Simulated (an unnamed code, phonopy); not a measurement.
Entries from a set of simulations; values are calculated unless marked as measured.

```json
{"subject": "Quasi-harmonic thermodynamics of MgO (Periclase, Fm-3m)", "lattice_ang": [[0.0, 2.1071, 2.1071], [2.1071, 0.0, 2.1071], [2.1071, 2.1071, 0.0]], "atoms": [["Mg", 0.0, 0.0, 0.0], ["O", 0.5, 0.5, 0.5]], "method": "DFT PBEsol, scalar-relativistic, plane waves, PAW", "program": "unnamed code and phonopy 4.10.0", "settings_of_one_run": "cutoff 487.2 eV, 12×12×12 k-mesh, fixed occupations, highest temperature 1200 K, menu sort converge, 4×4×4 q-mesh", "cost": "8 runs, 31 min in all on 4 threads of Arm Neoverse V1, shared host (the runs of this entry)", "notes": "The database entry behind the starting cell differs from later determinations by our own check (about 0.1 % long). The program’s warnings: thermal expansion settings.", "results": {"settings_of_these_figures": "PBEsol, 487.2 eV, k 12×12×12, q 4×4×4", "volume_expansion_coefficient_at_298_k": "35.70 1e-6/K", "c_p_at_298_k": "19.20 J/mol-atom/K", "entropy_at_298_k": "14.48 J/mol-atom/K", "isothermal_bulk_modulus_at_298_k": "147.5 GPa", "grueneisen_parameter_at_298_k": "1.598", "volume_at_298_k": "9.518 Å³/atom", "principal_linear_expansion_coefficients_at_298_k": "11.9, 11.9, 11.9 1e-6/K"}}
```

[Logs are printed without paths, hosts, clocks, repeated set-up lines and the standing remarks that a program may print on its own settings, such as how far it seeks lower states.]

[Hosts, paths, dates, database ids (printed as entryN), source tags and the programs' standing remarks are cut or masked in the printed files.]

[A step with changed settings may run another functional than the one named; its input shows which.]
